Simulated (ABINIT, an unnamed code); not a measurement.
# Dysprosium (P6_3/mmc): electron-phonon coupling, part 4 of 6

Aim: phonons of metallic Dysprosium (P6_3/mmc) and how strongly they couple to the electrons.

ABINIT 10.8.3; DFT PBE, scalar-relativistic, plane waves, PseudoDojo norm-conserving, 4f in core pseudopotentials.

So far. Step 7 (Interpolated phonon bands): All branches are real along the path. Step 8 (Sums over the zone): At 300 K the heat capacity has reached 99 % of the Dulong-Petit value. The relaxed cell has a = 3.602, c = 5.638 Å (conventional setting).

### 10. Electron-phonon sums

The double-delta sum over the Fermi surface is done by tetrahedra, which need no width.

eph.abi

```
# electron-phonon driver
optdriver 7
eph_task 1
getwfk_filepath "nscfo_WFK"
getddb_filepath "all_DDB"
getdvdb_filepath "all_DVDB"
ddb_ngqpt 4 4 2
eph_intmeth 2
eph_fsewin 0.15
symdynmat 0
dipdip 0
dipquad 0
quadquad 0
ph_ngqpt 12 12 12
ph_nqshift 1
ph_qshift 0.0 0.0 0.0
ph_intmeth 1
ph_smear 3.0 meV
ph_ndivsm 8
ph_nqpath 8
ph_qpath 
    0.0 0.0 0.0
    0.5 0.0 0.0
    0.33333333 0.33333333 0.0
    0.0 0.0 0.0
    0.0 0.0 0.5
    0.5 0.0 0.5
    0.33333333 0.33333333 0.5
    0.0 0.0 0.5
prtphdos 0

# basis, mesh and filling
ecut 19.0
ngkpt 24 24 12
nshiftk 1
shiftk 0.0 0.0 0.0
istwfk *1
occopt 7
tsmear 0.01
nband 18
nstep 100
diemac 1000000.0
prtebands 0
prtgsr 0

# cell and atoms
acell 6.807202737 6.807202737 10.65514636
rprim 
    1.0 0.0 0.0
    -0.5 0.8660254038 0.0
    0.0 0.0 1.0
ntypat 1
znucl 66
natom 2
typat 1 1
xred 
    1/3 2/3 0.25
    2/3 1/3 0.75
pp_dirpath "./pseudo"
pseudos "Dy.upf"
```

Command:

```
> mrgdv merge all_DVDB dfpt_gammao_POT1 dfpt_gammao_POT3 dfpt_qo_DS1_POT1 dfpt_qo_DS1_POT2 dfpt_qo_DS1_POT3 dfpt_qo_DS2_POT1 dfpt_qo_DS2_POT2 dfpt_qo_DS2_POT3 dfpt_qo_DS3_POT1 dfpt_qo_DS3_POT3 dfpt_qo_DS4_POT1 dfpt_qo_DS4_POT3 dfpt_qo_DS5_POT1 dfpt_qo_DS5_POT2 dfpt_qo_DS5_POT3 dfpt_qo_DS6_POT1 dfpt_qo_DS6_POT2 dfpt_qo_DS6_POT3 dfpt_qo_DS7_POT1 dfpt_qo_DS7_POT3
> OMP_NUM_THREADS=1 mpirun -n 16 abinit eph.abi > eph.log
```

eph.abo, the main output file:

```text
[banners, grids, parts of the stress and lines that vanish by symmetry left out]
- input  file    -> eph.abi
- output file    -> eph.abo
- root for input  files -> ephi
- root for output files -> epho

 Symmetries : space group P6_3/m m c (#194); Bravais hP (primitive hexag.)
================================================================================
 Values of the parameters that define the memory need of the present run
     intxc =       0    ionmov =       0      iscf =       7    lmnmax =       7
     lnmax =       7     mgfft =      45  mpssoang =       4    mqgrid =    3001
     natom =       2  nloc_mem =       1    nspden =       1   nspinor =       1
    nsppol =       1      nsym =      24    n1xccc =    2501    ntypat =       1
    occopt =       7   xclevel =       2
-    mband =          18        mffmem =           1         mkmem =          27
       mpw =        1725          nfft =       40500          nkpt =         427
================================================================================
================================================================================

--------------------------------------------------------------------------------
------------- Echo of variables that govern the present computation ------------
--------------------------------------------------------------------------------
-
- outvars: echo of selected default values
-   iomode0 =  0 , fftalg0 =312 , wfoptalg0 =  0
-
- outvars: echo of global parameters not present in the input file
-  max_nthreads =    1
-
 -outvars: echo values of preprocessed input variables --------
            acell      6.8072027370E+00  6.8072027370E+00  1.0655146360E+01 Bohr
              amu      1.62500000E+02
        ddb_ngqpt        4    4    2
           dipdip           0
          dipquad           0
             ecut      1.90000000E+01 Hartree
       eph_fsewin      1.50000000E-01 Hartree
-          fftalg         312
           istwfk        1    0    0    0    0    0    0    0    0    0
                         0    0    1    0    0    0    0    0    0    0
                         0    0    0    0    0    0    0    0    0    0
                         0    0    0    0    0    0    0    0    0    0
                         0    0    0    0    0    0    0    0    0    0
                       outvar_i_n : Printing only first  50 k-points.
              ixc     -101130
              kpt      0.00000000E+00  0.00000000E+00  0.00000000E+00
                       4.16666667E-02  0.00000000E+00  0.00000000E+00
                       8.33333333E-02  0.00000000E+00  0.00000000E+00
                       1.25000000E-01  0.00000000E+00  0.00000000E+00
                       [...]
                       outvar_i_n : Printing only first  50 k-points.
         kptrlatt       24    0    0      0   24    0      0    0   12
          kptrlen      1.27861756E+02
P           mkmem          27
            natom           2
            nband          18
            ngfft          30      30      45
             nkpt         427
            nstep         100
             nsym          24
           ntypat           1
              occ      2.000000  2.000000  2.000000  2.000000  2.000000  2.000000
                       2.000000  2.000000  2.000000  2.000000  2.000000  0.000000
                       0.000000  0.000000  0.000000  0.000000  0.000000  0.000000
                       2.000000  2.000000  2.000000  2.000000  2.000000  2.000000
                       [...]
                       prtocc : prtvol=0, do not print more k-points.
           occopt           7
        optdriver           7
       ph_intmeth        1
        ph_ndivsm           8
         ph_ngqpt       12   12   12
        ph_nqpath           8
         ph_smear      1.10247967E-04 Hartree
        prtebands           0
           prtgsr           0
         prtphdos           0
         quadquad           0
            rprim      1.0000000000E+00  0.0000000000E+00  0.0000000000E+00
                      -5.0000000000E-01  8.6602540380E-01  0.0000000000E+00
                       0.0000000000E+00  0.0000000000E+00  1.0000000000E+00
          spgroup         194
        symdynmat        0
           symrel      1  0  0   0  1  0   0  0  1      -1  0  0   0 -1  0   0  0 -1
                       0  1  0   1  0  0   0  0  1       0 -1  0  -1  0  0   0  0 -1
                       1  1  0  -1  0  0   0  0  1      -1 -1  0   1  0  0   0  0 -1
                      -1  0  0   1  1  0   0  0  1       1  0  0  -1 -1  0   0  0 -1
                       [...]
            tnons      0.0000000  0.0000000  0.0000000     0.0000000  0.0000000  0.0000000
                      -0.0000000  0.0000000  0.5000000     0.0000000  0.0000000  0.5000000
                       0.0000000  0.0000000  0.5000000     0.0000000  0.0000000  0.5000000
                       0.0000000  0.0000000  0.0000000     0.0000000  0.0000000  0.0000000
                       [...]
            typat      1  1
              wtk        0.00014    0.00087    0.00087    0.00087    0.00087    0.00087
                         0.00087    0.00087    0.00087    0.00087    0.00087    0.00087
                         0.00043    0.00087    0.00174    0.00174    0.00174    0.00174
                         0.00174    0.00174    0.00174    0.00174    0.00174    0.00174
                       [...]
                       outvars : Printing only first  50 k-points.
           xangst      5.4974828904E-17  2.0797406983E+00  1.4096151572E+00
                       1.8011082780E+00  1.0398703492E+00  4.2288454715E+00
            xcart      1.0388737045E-16  3.9301403327E+00  2.6637865900E+00
                       3.4036013685E+00  1.9650701664E+00  7.9913597700E+00
             xred      3.3333333333E-01  6.6666666667E-01  2.5000000000E-01
                       6.6666666667E-01  3.3333333333E-01  7.5000000000E-01
            znucl       66.00000

================================================================================

 chkinp: Checking input parameters for consistency.

================================================================================
== DATASET  1 ==================================================================
-   mpi_nproc: 16, omp_nthreads: 1 (-1 if OMP is not activated)

--- !DatasetInfo
iteration_state: {dtset: 1, }
dimensions: {natom: 2, nkpt: 427, mband: 18, nsppol: 1, nspinor: 1, nspden: 1, mpw: 1725, }
cutoff_energies: {ecut:  19.0, pawecutdg:  -1.0, }
electrons: {nelect:   2.20000000E+01, charge:   0.00000000E+00, occopt:   7.00000000E+00, tsmear:   1.00000000E-02, }
meta: {optdriver: 7, eph_task: 1, }
...

 mkfilename: getwfk from: nscfo_WFK

 mkfilename: getddb from: all_DDB

 mkfilename: getdvdb from: all_DVDB

- Reading GS states from WFK file: nscfo_WFK
- Reading DDB from file: all_DDB
- Reading DVDB from file: all_DVDB

  ==== Info on the Cryst% object ====
 Real(R)+Recip(G) space primitive vectors, cartesian coordinates (Bohr,Bohr^-1):
 R(1)=  6.8072027  0.0000000  0.0000000  G(1)=  0.1469032  0.0848146  0.0000000
 R(2)= -3.4036014  5.8952105  0.0000000  G(2)=  0.0000000  0.1696292  0.0000000
 R(3)=  0.0000000  0.0000000 10.6551464  G(3)=  0.0000000  0.0000000  0.0938514
 Unit cell volume ucvol=  4.2758988E+02 bohr^3
 Angles (23,13,12)=  9.00000000E+01  9.00000000E+01  1.20000000E+02 degrees
 Time-reversal symmetry is present
 Reduced atomic positions [iatom, xred, symbol]:
    1)    0.3333333  0.6666667  0.2500000  Dy
    2)    0.6666667  0.3333333  0.7500000  Dy

 DDB file with 8 blocks has been read.
- Cannot find dielectric tensor and Born effective charges in DDB file: all_DDB
 Values initialized with zeros.
- Cannot find quadrupole tensor in DDB file: all_DDB
 Values initialized with zeros.
       Homogeneous q point set in the B.Z.
 Grid q points  :       32
  1)   0.00000000E+00  0.00000000E+00  0.00000000E+00
  2)   2.50000000E-01  0.00000000E+00  0.00000000E+00
  3)   5.00000000E-01  0.00000000E+00  0.00000000E+00
  4)  -2.50000000E-01  0.00000000E+00  0.00000000E+00
  5)   0.00000000E+00  2.50000000E-01  0.00000000E+00
  6)   2.50000000E-01  2.50000000E-01  0.00000000E+00
  7)   5.00000000E-01  2.50000000E-01  0.00000000E+00
  8)  -2.50000000E-01  2.50000000E-01  0.00000000E+00
  9)   0.00000000E+00  5.00000000E-01  0.00000000E+00
 10)   2.50000000E-01  5.00000000E-01  0.00000000E+00
 11)   5.00000000E-01  5.00000000E-01  0.00000000E+00
 12)  -2.50000000E-01  5.00000000E-01  0.00000000E+00
 13)   0.00000000E+00 -2.50000000E-01  0.00000000E+00
 14)   2.50000000E-01 -2.50000000E-01  0.00000000E+00
[...]
26)   2.50000000E-01  5.00000000E-01  5.00000000E-01
 27)   5.00000000E-01  5.00000000E-01  5.00000000E-01
 28)  -2.50000000E-01  5.00000000E-01  5.00000000E-01
 29)   0.00000000E+00 -2.50000000E-01  5.00000000E-01
 30)   2.50000000E-01 -2.50000000E-01  5.00000000E-01
 31)   5.00000000E-01 -2.50000000E-01  5.00000000E-01
 32)  -2.50000000E-01 -2.50000000E-01  5.00000000E-01

 The interatomic forces have been obtained

--- Pseudopotential description ------------------------------------------------
- pspini: atom type   1  psp file is ./pseudo/Dy.upf

   1.24310717E+03                                ecore*ucvol(ha*bohr**3)
--------------------------------------------------------------------------------

 Linear tetrahedron method.
 Mesh step:  10.0 (meV) with npts: 5918
 From emin: -45.0 to emax:  14.2 (eV)
 Number of k-points in the IBZ: 427
 Fermi level:   6.64039440E+00 (eV)
 Total electron DOS at Fermi level in states/eV:   3.88079215E+00
 Total number of electrons at eF:   22.0

- Writing electron DOS to file: epho_EDOS

 ==== Fermi surface info ====
 FS integration done with tetrahedron method
 Total number of k-points in the full mesh: 6912
 For spin: 1
    Number of BZ k-points close to the Fermi surface: 6912 [100.0 %]
    Maximum number of bands crossing the Fermi level: 10
    min band: 9
    Max band: 18

 q-point =    0.000000E+00    0.000000E+00    0.000000E+00
 Mode number    Frequency (Ha)  Linewidth (Ha)  Lambda(q,n)
    1        0.000000E+00    0.000000E+00    0.000000E+00
    2        0.000000E+00    0.000000E+00    0.000000E+00
    3        0.000000E+00    0.000000E+00    0.000000E+00
    4        2.881481E-04    3.104136E-05    1.126908E+00
    5        2.881481E-04    3.093813E-05    1.123160E+00
    6        4.886930E-04    1.674473E-05    2.113415E-01

 q-point =    2.500000E-01    0.000000E+00    0.000000E+00
 Mode number    Frequency (Ha)  Linewidth (Ha)  Lambda(q,n)
    1        1.876071E-04    9.868467E-07    8.451426E-02
    2        1.926533E-04    7.557565E-07    6.137733E-02
    3        3.124861E-04    7.685683E-06    2.372466E-01
    4        3.543780E-04    3.171845E-06    7.613032E-02
    5        3.939939E-04    8.491500E-06    1.648863E-01
    6        4.894139E-04    2.517225E-06    3.167733E-02

 q-point =    5.000000E-01    0.000000E+00    0.000000E+00
 Mode number    Frequency (Ha)  Linewidth (Ha)  Lambda(q,n)
    1        2.484533E-04    4.419107E-07    2.157864E-02
    2        2.884589E-04    5.077169E-06    1.839217E-01
[...]
q-point =    2.500000E-01    2.500000E-01    0.000000E+00
 Mode number    Frequency (Ha)  Linewidth (Ha)  Lambda(q,n)
[...]
q-point =    0.000000E+00    0.000000E+00    5.000000E-01
 Mode number    Frequency (Ha)  Linewidth (Ha)  Lambda(q,n)
[...]
q-point =    2.500000E-01    0.000000E+00    5.000000E-01
 Mode number    Frequency (Ha)  Linewidth (Ha)  Lambda(q,n)
[...]
q-point =    5.000000E-01    0.000000E+00    5.000000E-01
 Mode number    Frequency (Ha)  Linewidth (Ha)  Lambda(q,n)
[...]
6        4.571507E-04    5.217559E-06    7.525367E-02

 q-point =    2.500000E-01    2.500000E-01    5.000000E-01
 Mode number    Frequency (Ha)  Linewidth (Ha)  Lambda(q,n)
    1        2.365045E-04    5.760607E-06    3.104334E-01
    2        2.365045E-04    5.774159E-06    3.111638E-01
    3        4.030461E-04    4.484346E-06    8.320868E-02
    4        4.030461E-04    4.473321E-06    8.300412E-02
    5        4.635515E-04    3.225060E-06    4.523982E-02
    6        4.635515E-04    3.655692E-06    5.128056E-02

 lambda=   0.8208

== END DATASET(S) ==============================================================
================================================================================

 -outvars: echo values of variables after computation
            acell      6.8072027370E+00  6.8072027370E+00  1.0655146360E+01 Bohr
           etotal      0.0000000000E+00
            fcart      0.0000000000E+00  0.0000000000E+00  0.0000000000E+00
           strten      0.0000000000E+00  0.0000000000E+00  0.0000000000E+00
================================================================================
```

This step gave:

```yaml
electron_phonon_coupling_constant: 0.8208
density_of_states_at_the_fermi_level: 3.881 states/eV/cell
logarithmic_mean_frequency_weighted_by_the_coupling: 100.3 K
```

Couplings of single modes at the solved wavevectors; frequencies and widths converted from Hartree. Mode couplings, the first 40 of 45 rows:

```tsv
q (fractions)	mode	frequency (cm⁻¹)	lambda	linewidth (GHz)
0 0 0	4	63.2	1.127	204.2
0 0 0	5	63.2	1.123	203.6
0 0 0	6	107.3	0.2113	110.2
0.25 0 0	1	41.2	0.0845	6.49
0.25 0 0	2	42.3	0.0614	4.97
0.25 0 0	3	68.6	0.2372	50.57
0.25 0 0	4	77.8	0.0761	20.87
0.25 0 0	5	86.5	0.1649	55.87
0.25 0 0	6	107.4	0.0317	16.56
0.5 0 0	1	54.5	0.0216	2.91
0.5 0 0	2	63.3	0.1839	33.41
0.5 0 0	3	88.6	0.4966	176.6
0.5 0 0	4	98.9	0.0961	42.58
0.5 0 0	5	99.7	0.0428	19.3
0.5 0 0	6	100.5	0.0767	35.05
0.25 0.25 0	1	65.1	0.0916	17.6
0.25 0.25 0	2	69.6	0.1177	25.84
0.25 0.25 0	3	75.4	0.1681	43.31
0.25 0.25 0	4	94.5	0.0482	19.5
0.25 0.25 0	5	94.6	0.11	44.6
0.25 0.25 0	6	98.7	0.0842	37.2
0 0 0.5	1	46.3	0.0838	8.14
0 0 0.5	2	46.3	0.0841	8.17
0 0 0.5	3	46.3	0.0845	8.21
0 0 0.5	4	46.3	0.0845	8.21
0 0 0.5	5	81.5	0.2809	84.49
0 0 0.5	6	81.5	0.2809	84.49
0.25 0 0.5	1	62.2	0.2016	35.39
0.25 0 0.5	2	62.2	0.2016	35.39
0.25 0 0.5	3	62.8	0.1468	26.26
0.25 0 0.5	4	62.8	0.1468	26.26
0.25 0 0.5	5	93.6	0.0646	25.67
0.25 0 0.5	6	93.6	0.0646	25.67
0.5 0 0.5	1	66	0.18	35.53
0.5 0 0.5	2	66	0.1801	35.55
0.5 0 0.5	3	74.9	0.1176	29.91
0.5 0 0.5	4	74.9	0.1175	29.89
0.5 0 0.5	5	100.3	0.0753	34.33
0.5 0 0.5	6	100.3	0.0753	34.33
0.25 0.25 0.5	1	51.9	0.3104	37.9
```

The run also writes an interpolated α²F; it is smeared by 3 meV, which distorts soft spectra, and is not used here.

λ sums to 0.82 on the q mesh, where the acoustic modes at Γ count as zero; the strongest single coupling, 1.1, is that of mode 4 at q = (0 0 0) (the Gaussian sums give totals of 0.67 and 0.52), a spike that the Gaussian sums don't show.

(Part 4 of 6 ends here.)

[Host names and launcher messages were left out of these logs when they were recorded.]

[Logs are printed without paths, hosts, clocks, repeated set-up lines and the standing remarks that a program may print on its own settings, such as how far it seeks lower states.]

[Hosts, paths, dates, database ids (printed as entryN), source tags and the programs' standing remarks are cut or masked in the printed files.]
